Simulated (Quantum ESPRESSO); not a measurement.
# PtTe2: valence-band photoemission, part 14 of 16

Aim: the valence spectrum of PtTe2 from He I to hard X-rays, and which orbitals make each feature.

From the literature, measured:
- Band energy, type-II Dirac point, binding energy below Fermi level: 0.8 eV (ARPES (earlier work); rounded literature ARPES value quoted in the introduction). Quoted in “Topological Type-II Dirac Fermions Approaching the Fermi Level in a Transition Metal Dichalcogenide NiTe2”, 2018, arxiv:1808.07610.
- Band energy, type-II Dirac point, depth below the Fermi level: 0.8 eV (observed value quoted from earlier work; Rounded literature value quoted in passing; depth is relative to the Fermi level, so it depends on the doping of the cited sample.). Quoted in “Defect-induced helicity dependent terahertz emission in Dirac semimetal PtTe2 thin films”, 2024, pmc:10960839.
- Band energy, new 3D Dirac-like dispersion, seen near kz of D, relative to Fermi level: -1.4 eV (ARPES; flux-grown single crystal; Dirac-like feature marked by arrow in ARPES map; energy belongs to a kz near the bulk Dirac point D). “New three-dimensional dispersion in the type-II Dirac semimetals PtTe2 and PdTe2 revealed through Angle Resolved Photoemission Spectroscopy”, 2024, arxiv:2312.15371.

Quantum ESPRESSO 7.5; DFT, PBE, plane waves, ultrasoft GBRV pseudopotentials, scalar-relativistic (the session's first sound run).

So far. Step 13 (With LDA: bands): Of the bands kept, 3 cross the Fermi level on this path. Step 14 (Other settings: self-consistent run: mixing_beta = 0.2 …): Against step 2 (now other mixing), the free energy stays within 0.05 meV an atom. The two runs end at the same energy.

The database entry behind the starting cell differs from later determinations by our own check (about 0.4 % short, ideal inner coordinate), so it need not match the best structure at ambient conditions.

## 15. Other settings: levels for the DOS: mixing_beta = 0.2 and mixing_mode = "local-TF"

Level of this step: DFT, PBE, plane waves, ultrasoft GBRV pseudopotentials, scalar-relativistic; changed: mixing_beta = 0.2, mixing_mode = "local-TF" (Quantum ESPRESSO).

The levels for the density of states are solved on the fixed potential, without another SCF cycle.

Contents of nscf.in:

```
&control
  calculation = 'nscf'
  prefix = 'pes'
  outdir = './tmp'
  pseudo_dir = './pp'
  verbosity = 'high'
/
&system
  ibrav = 0
  nat = 3
  ntyp = 2
  ecutwfc = 40.0
  ecutrho = 200.0
  occupations = 'smearing'
  nbnd = 24
  smearing = 'fd'
  degauss = 0.00147
/
&electrons
  conv_thr = 1.8e-08
  mixing_beta = 0.2
  electron_maxstep = 120
  mixing_mode = 'local-TF'
  diago_full_acc = .true.
  mixing_ndim = 4
/
ATOMIC_SPECIES
Pt 195.0840 pt_pbe_v1.4.uspp.F.UPF
Te 127.6000 te_pbe_v1.uspp.F.UPF
CELL_PARAMETERS angstrom
 4.010000000 0.000000000 0.000000000
 -2.005000000 3.472761869 0.000000000
 0.000000000 0.000000000 5.201000000
ATOMIC_POSITIONS crystal
Pt 0.000000000 0.000000000 0.000000000
Te 0.666666667 0.333333333 0.750000000
Te 0.333333333 0.666666667 0.250000000
K_POINTS automatic
12 12 8 0 0 0
```

On the command line:

```console
> OMP_NUM_THREADS=1 mpirun -n 4 pw.x -nk 4 -in nscf.in > nscf.out
```

The program printed:

```text
[banner, memory and clock lines left out]
Program PWSCF v.7.5 starts

          URL

     Atomic positions and unit cell read from directory:
     ./tmp/pes.save/

     Message from routine setup:
     using ibrav=0 with symmetry is DISCOURAGED, use correct ibrav instead

     G-vector sticks info

     bravais-lattice index     =            0
     lattice parameter (alat)  =       7.5778  a.u.
     unit-cell volume          =     488.7681 (a.u.)^3
     number of atoms/cell      =            3
     number of atomic types    =            2
     number of electrons       =        28.00
     number of Kohn-Sham states=           24
     kinetic-energy cutoff     =      40.0000  Ry
     charge density cutoff     =     200.0000  Ry
     Exchange-correlation= SLA  PW   PBE  PBE
                           (   1   4   3   4   0   0   0)

     celldm(1)=   7.577802  celldm(2)=   0.000000  celldm(3)=   0.000000
     celldm(4)=   0.000000  celldm(5)=   0.000000  celldm(6)=   0.000000

     crystal axes: (cart. coord. in units of alat)
               a(1) = (   1.000000   0.000000   0.000000 )
               a(2) = (  -0.500000   0.866025   0.000000 )
               a(3) = (   0.000000   0.000000   1.297007 )

     reciprocal axes: (cart. coord. in units 2 pi/alat)
               b(1) = (  1.000000  0.577350 -0.000000 )
               b(2) = (  0.000000  1.154701  0.000000 )
               b(3) = (  0.000000 -0.000000  0.771006 )

     PseudoPot. # 1 for Pt read from file:
     ./pp/pt_pbe_v1.4.uspp.F.UPF
     Pseudo is Ultrasoft + core correction, Zval = 16.0
     Generated by new atomic code, or converted to UPF format
     Using radial grid of  985 points,  6 beta functions with:
                l(1) =   0
                l(2) =   0
                l(3) =   1
                l(4) =   1
                l(5) =   2
                l(6) =   2
     Q(r) pseudized with  8 coefficients,  rinner =    1.300   1.300   1.300
                                                       1.300   1.300

     PseudoPot. # 2 for Te read from file:
     ./pp/te_pbe_v1.uspp.F.UPF
     Pseudo is Ultrasoft + core correction, Zval =  6.0
     Generated by new atomic code, or converted to UPF format
     Using radial grid of  891 points,  5 beta functions with:
                l(1) =   0
                l(2) =   0
                l(3) =   1
                l(4) =   1
                l(5) =   2
     Q(r) pseudized with  6 coefficients,  rinner =    1.800   1.800   1.800
                                                       1.800   1.800

     atomic species   valence    mass     pseudopotential
     Pt               16.00   195.08400     Pt( 1.00)
     Te                6.00   127.60000     Te( 1.00)

     12 Sym. Ops., with inversion, found

                                    s                        frac. trans.

      isym =  1     identity

 cryst.   s( 1) = (     1          0          0      )
                  (     0          1          0      )
                  (     0          0          1      )

 cart.    s( 1) = (  1.0000000  0.0000000  0.0000000 )
                  (  0.0000000  1.0000000  0.0000000 )
                  (  0.0000000  0.0000000  1.0000000 )

      isym =  2     180 deg rotation - cart. axis [1,0,0]

 cryst.   s( 2) = (     1          0          0      )
                  (    -1         -1          0      )
                  (     0          0         -1      )

 cart.    s( 2) = (  1.0000000  0.0000000  0.0000000 )
                  (  0.0000000 -1.0000000  0.0000000 )
                  (  0.0000000  0.0000000 -1.0000000 )

      isym =  3     120 deg rotation - cryst. axis [0,0,1]

 cryst.   s( 3) = (     0          1          0      )
                  (    -1         -1          0      )
                  (     0          0          1      )

 cart.    s( 3) = ( -0.5000000 -0.8660254  0.0000000 )
                  (  0.8660254 -0.5000000  0.0000000 )
                  (  0.0000000  0.0000000  1.0000000 )

      isym =  4     120 deg rotation - cryst. axis [0,0,-1]

 cryst.   s( 4) = (    -1         -1          0      )
                  (     1          0          0      )
                  (     0          0          1      )

 cart.    s( 4) = ( -0.5000000  0.8660254  0.0000000 )
                  ( -0.8660254 -0.5000000  0.0000000 )
                  (  0.0000000  0.0000000  1.0000000 )

      isym =  5     180 deg rotation - cryst. axis [0,1,0]

 cryst.   s( 5) = (    -1         -1          0      )
[...]
cart.    s( 5) = ( -0.5000000 -0.8660254  0.0000000 )
[...]
isym =  6     180 deg rotation - cryst. axis [1,1,0]

 cryst.   s( 6) = (     0          1          0      )
[...]
cart.    s( 6) = ( -0.5000000  0.8660254  0.0000000 )
[...]
isym =  7     inversion

 cryst.   s( 7) = (    -1          0          0      )
[...]
cart.    s( 7) = ( -1.0000000  0.0000000  0.0000000 )
[...]
isym =  8     inv. 180 deg rotation - cart. axis [1,0,0]

 cryst.   s( 8) = (    -1          0          0      )
[...]
cart.    s( 8) = ( -1.0000000  0.0000000  0.0000000 )
[...]
isym =  9     inv. 120 deg rotation - cryst. axis [0,0,1]

 cryst.   s( 9) = (     0         -1          0      )
[...]
cart.    s( 9) = (  0.5000000  0.8660254  0.0000000 )
[...]
isym = 10     inv. 120 deg rotation - cryst. axis [0,0,-1]

 cryst.   s(10) = (     1          1          0      )
[...]
cart.    s(10) = (  0.5000000 -0.8660254  0.0000000 )
[...]
isym = 11     inv. 180 deg rotation - cryst. axis [0,1,0]

 cryst.   s(11) = (     1          1          0      )
                  (     0         -1          0      )
                  (     0          0          1      )

 cart.    s(11) = (  0.5000000  0.8660254  0.0000000 )
                  (  0.8660254 -0.5000000  0.0000000 )
                  (  0.0000000  0.0000000  1.0000000 )

      isym = 12     inv. 180 deg rotation - cryst. axis [1,1,0]

 cryst.   s(12) = (     0         -1          0      )
                  (    -1          0          0      )
                  (     0          0          1      )

 cart.    s(12) = (  0.5000000 -0.8660254  0.0000000 )
                  ( -0.8660254 -0.5000000  0.0000000 )
                  (  0.0000000  0.0000000  1.0000000 )

   Cartesian axes

     site n.     atom                  positions (alat units)
         1        Pt     tau(   1) = (   0.0000000   0.0000000   0.0000000  )
[...]
occupation numbers
[...]
k = 0.0000 0.0000-0.3855 (  2060 PWs)   bands (ev):

[...]
occupation numbers
[...]
k = 0.0000 0.0962 0.0000 (  2107 PWs)   bands (ev):

[...]
occupation numbers
[...]
k = 0.0000 0.0962 0.0964 (  2098 PWs)   bands (ev):

[...]
occupation numbers
[...]
k = 0.0000 0.0962 0.1928 (  2102 PWs)   bands (ev):

[...]
occupation numbers
[...]
k = 0.0000 0.0962 0.2891 (  2086 PWs)   bands (ev):

[...]
occupation numbers
[...]
k = 0.0000 0.0962-0.3855 (  2086 PWs)   bands (ev):

[...]
occupation numbers
[...]
k = 0.0000 0.1925 0.0000 (  2095 PWs)   bands (ev):

[...]
occupation numbers
[...]
k = 0.0000 0.1925 0.0964 (  2098 PWs)   bands (ev):

[...]
occupation numbers
[...]
k = 0.0000 0.1925 0.1928 (  2098 PWs)   bands (ev):

[...]
occupation numbers
[...]
k = 0.0000 0.1925 0.2891 (  2092 PWs)   bands (ev):

[...]
occupation numbers
[...]
k = 0.0000 0.1925-0.3855 (  2082 PWs)   bands (ev):

[...]
occupation numbers
[...]
k = 0.0000 0.2887 0.0000 (  2091 PWs)   bands (ev):

[...]
occupation numbers
[...]
k = 0.0000 0.2887 0.0964 (  2093 PWs)   bands (ev):

[...]
k = 0.0000 0.2887 0.1928 (  2089 PWs)   bands (ev):

[...]
k = 0.0000 0.2887 0.2891 (  2099 PWs)   bands (ev):

[...]
k = 0.0000 0.2887-0.3855 (  2096 PWs)   bands (ev):

[...]
k = 0.0000 0.3849-0.3855 (  2102 PWs)   bands (ev):

[...]
k = 0.0000 0.4811-0.3855 (  2092 PWs)   bands (ev):

[...]
k = 0.0000-0.5774 0.0000 (  2062 PWs)   bands (ev):

[...]
k = 0.0000-0.5774 0.0964 (  2070 PWs)   bands (ev):

[...]
k = 0.0000-0.5774 0.1928 (  2096 PWs)   bands (ev):

[...]
k = 0.0000-0.5774 0.2891 (  2098 PWs)   bands (ev):

[...]
k = 0.0000-0.5774-0.3855 (  2100 PWs)   bands (ev):

[...]
k = 0.0833 0.1443-0.3855 (  2092 PWs)   bands (ev):

[...]
k = 0.0833 0.2406-0.3855 (  2094 PWs)   bands (ev):

[...]
k = 0.0833 0.3368-0.3855 (  2098 PWs)   bands (ev):

[...]
k = 0.0833 0.4330-0.3855 (  2094 PWs)   bands (ev):

[...]
k = 0.0833 0.5292-0.3855 (  2092 PWs)   bands (ev):

[...]
k = 0.1667 0.2887-0.3855 (  2094 PWs)   bands (ev):

[...]
k = 0.1667 0.3849-0.3855 (  2088 PWs)   bands (ev):

[...]
k = 0.1667 0.4811-0.3855 (  2088 PWs)   bands (ev):

[...]
k = 0.1667 0.5774-0.3855 (  2092 PWs)   bands (ev):

[...]
k = 0.2500 0.4330-0.3855 (  2088 PWs)   bands (ev):

[...]
k = 0.2500 0.5292 0.0000 (  2080 PWs)   bands (ev):

[...]
k = 0.2500 0.5292 0.0964 (  2078 PWs)   bands (ev):

[...]
k = 0.2500 0.5292 0.1928 (  2085 PWs)   bands (ev):

[...]
k = 0.2500 0.5292 0.2891 (  2085 PWs)   bands (ev):

[...]
k = 0.3333 0.5774 0.0000 (  2082 PWs)   bands (ev):

[...]
k = 0.3333 0.5774 0.0964 (  2070 PWs)   bands (ev):

[...]
k = 0.3333 0.5774 0.1928 (  2079 PWs)   bands (ev):

[...]
k = 0.3333 0.5774 0.2891 (  2100 PWs)   bands (ev):

[...]
k = 0.0000 0.2887-0.1928 (  2089 PWs)   bands (ev):

[...]
k = 0.0000 0.2887-0.2891 (  2099 PWs)   bands (ev):

[...]
k = 0.0000 0.3849-0.0964 (  2077 PWs)   bands (ev):

[...]
k = 0.0000 0.3849-0.1928 (  2089 PWs)   bands (ev):

[...]
k = 0.0000 0.3849-0.2891 (  2093 PWs)   bands (ev):

[...]
k = 0.0000 0.4811-0.0964 (  2078 PWs)   bands (ev):

[...]
k = 0.0000 0.4811-0.1928 (  2084 PWs)   bands (ev):

[...]
k = 0.0000 0.4811-0.2891 (  2096 PWs)   bands (ev):

[...]
k =-0.0833 0.2406-0.0964 (  2096 PWs)   bands (ev):

[...]
k =-0.0833 0.2406-0.1928 (  2097 PWs)   bands (ev):

[...]
k =-0.0833 0.2406-0.2891 (  2093 PWs)   bands (ev):

[...]
k =-0.0833 0.3368-0.0964 (  2091 PWs)   bands (ev):

[...]
k =-0.0833 0.3368-0.1928 (  2085 PWs)   bands (ev):

[...]
k =-0.0833 0.3368-0.2891 (  2091 PWs)   bands (ev):

[...]
k =-0.0833 0.4330-0.0964 (  2082 PWs)   bands (ev):

[...]
k =-0.0833 0.4330-0.1928 (  2081 PWs)   bands (ev):

[...]
k =-0.0833 0.4330-0.2891 (  2086 PWs)   bands (ev):

[...]
k =-0.0833 0.5292-0.0964 (  2079 PWs)   bands (ev):

[...]
k =-0.0833 0.5292-0.1928 (  2086 PWs)   bands (ev):

[...]
k =-0.0833 0.5292-0.2891 (  2094 PWs)   bands (ev):

[...]
k =-0.1667 0.3849-0.0964 (  2090 PWs)   bands (ev):

[...]
k =-0.1667 0.3849-0.1928 (  2085 PWs)   bands (ev):

[...]
occupation numbers
[...]
k =-0.1667 0.3849-0.2891 (  2084 PWs)   bands (ev):

[...]
occupation numbers
[...]
k =-0.1667 0.4811-0.0964 (  2078 PWs)   bands (ev):

[...]
occupation numbers
[...]
k =-0.1667 0.4811-0.1928 (  2086 PWs)   bands (ev):

[...]
occupation numbers
[...]
k =-0.1667 0.4811-0.2891 (  2088 PWs)   bands (ev):

[...]
occupation numbers
[...]
k =-0.2500 0.5292-0.0964 (  2078 PWs)   bands (ev):

[...]
occupation numbers
[...]
k =-0.2500 0.5292-0.1928 (  2085 PWs)   bands (ev):

[...]
occupation numbers
[...]
1.0000   1.0000   1.0000   1.0000   1.0000   1.0000   0.0000   0.0000
     0.0000   0.0000   0.0000   0.0000   0.0000   0.0000   0.0000   0.0000

          k =-0.2500 0.5292-0.2891 (  2085 PWs)   bands (ev):

   -42.2957 -42.2942 -42.1642  -0.6143  -0.5314   4.6312   5.1678   5.6467
     6.7601   7.1442   7.6449   7.8569   8.7451   8.8808  12.8736  13.7450
    16.5612  17.5848  18.4651  18.8130  19.7625  20.0175  21.2677  22.4886

     occupation numbers
     1.0000   1.0000   1.0000   1.0000   1.0000   1.0000   1.0000   1.0000
     1.0000   1.0000   1.0000   1.0000   1.0000   1.0000   0.0000   0.0000
     0.0000   0.0000   0.0000   0.0000   0.0000   0.0000   0.0000   0.0000

     the Fermi energy is    11.4470 ev
     (compare with:    11.3585 eV, computed in scf)

     XML data file, pseudopotentials, collected wavefunctions

                                        0.00s GPU  (    1422 calls)
```

It took 20 s on 4 MPI ranks of Arm Neoverse V1, shared host; 81 s of CPU time.

Numbers from this step:

```
Fermi energy : 11.45 eV
```

(Part 14 of 16 ends here.)

[Logs are printed without paths, hosts, clocks, repeated set-up lines and the standing remarks that a program may print on its own settings, such as how far it seeks lower states.]

[Hosts, paths, dates, database ids (printed as entryN), source tags and the programs' standing remarks are cut or masked in the printed files.]

[Maps of the electrostatic potential energy from the unnamed code leave out the sawtooth potential of an applied field or a dipole correction, so their vacuum need not be flat; work functions include it.]

[Peak lists hold at most the 14 tallest peaks of each spectrum; further lines can be left out.]
